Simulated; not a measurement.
The crystal is TlGaSe2 (I4/mcm).

Symmetry: I4/mcm, No. 140, tetragonal system. Conventional cell: a = 8.053 Å, b = 8.053 Å, c = 6.417 Å, α = 90.00°, β = 90.00°, γ = 90.00°. Nearest to Tl lie 2 Tl at 3.21 Å and 8 Se at 3.44 Å. Nearest to Ga lie 4 Se at 2.40 Å. Nearest to Se lie 2 Ga at 2.40 Å and 4 Tl at 3.44 Å. Farther neighbours and most contacts between anions are not listed.

```yaml
crystal:
  lattice:
    - [-4.02650, 4.02650, 3.20850]
    - [4.02650, -4.02650, 3.20850]
    - [4.02650, 4.02650, -3.20850]
  atoms:
    - { symbol: Tl, position: [0.25000, 0.25000, 0.00000] }
    - { symbol: Tl, position: [0.75000, 0.75000, 0.00000] }
    - { symbol: Ga, position: [0.75000, 0.25000, 0.50000] }
    - { symbol: Ga, position: [0.25000, 0.75000, 0.50000] }
    - { symbol: Se, position: [0.65700, 0.15700, 0.81400] }
    - { symbol: Se, position: [0.15700, 0.34300, 0.50000] }
    - { symbol: Se, position: [0.34300, 0.84300, 0.18600] }
    - { symbol: Se, position: [0.84300, 0.65700, 0.50000] }
```

The cell and positions come from the Crystallography Open Database and are kept as given unless a step says otherwise. Spin-orbit coupling is left out unless a run names it. PAW set soft_2, made with PBE.

Gaps computed with an electronic-structure code without a self-energy: LDA 0.33 eV, PBE 0.47 eV, PBE+SOC 0.28 eV, r2SCAN 0.81 eV, PBE0 1.59 eV and DDH-PBE0 0.93 eV.

**Question.** Estimate the G0W0@PBE gap with 4×4×4 mesh, 956 empty bands, screening to 160 eV, default PAW files.

About 1.16 eV: on its mesh the run moves the gap from 0.46 eV by +0.70 eV. Among the scalar-relativistic levels given, DDH-PBE0 is nearest (−0.23 eV). Spin-orbit coupling is not in that value; its −0.18 eV at the PBE level would bring it to about 0.98 eV. Bands and cutoff are finite, so the gap is not at the basis limit. The miss can reach some tenths of an eV and take either sign; the mesh is an error of its own. Where an edge is built on 6p states of lead, bismuth or thallium, scalar-relativistic gaps usually stand too wide, by a few tenths to over one eV. The many-body steps are scalar-relativistic: spin-orbit coupling is not in them.

Wall times in the study that this comes from, which may hold more runs than are used here (TlGaSe2, 8 atoms), all on 1 × NVIDIA H100 80GB HBM3 (shared by up to 3 runs) with 3 threads of AMD EPYC 7R13 (Zen 3), shared host:

| run | level | k-mesh | cutoff | empty bands | screening cutoff | frequencies | wall time |
| --- | --- | --- | --- | --- | --- | --- | --- |
| SCF and bands | PBE | 6×6×6 | 420 eV | – | – | – | 10 s |
| G0W0 | PBE | 4×4×4 | 420 eV | 956 | 160 eV | contour deformation | 70 s |
| SCF and bands | r2SCAN | 6×6×6 | 500 eV | – | – | – | 5.1 s |
| SCF and bands | PBE, spin-orbit | 6×6×6 | 420 eV | – | – | – | 7 s |
| SCF and bands | PBE0 | 4×4×4 | 420 eV | – | – | – | 68 s |
| SCF and bands | LDA | 6×6×6 | 420 eV | – | – | – | 17 s |
| SCF and bands | dielectric-dependent PBE0 | 4×4×4 | 420 eV | – | – | – | 89 s |

[Paths, hosts, dates, memory and timing lines, banners, echoed tables and standing remarks are left out of the program output.]

[Logs are printed without paths, hosts, clocks, repeated set-up lines and the standing remarks that a program may print on its own settings, such as how far it seeks lower states.]

[Runs of the session that timed out or met a known fault of the program may be left out.]

[Cells called generated may have been cut or substituted from an entry of the Crystallography Open Database or the Materials Project.]

[Hosts, paths, dates, database ids (printed as entryN), source tags and the programs' standing remarks are cut or masked in the printed files.]
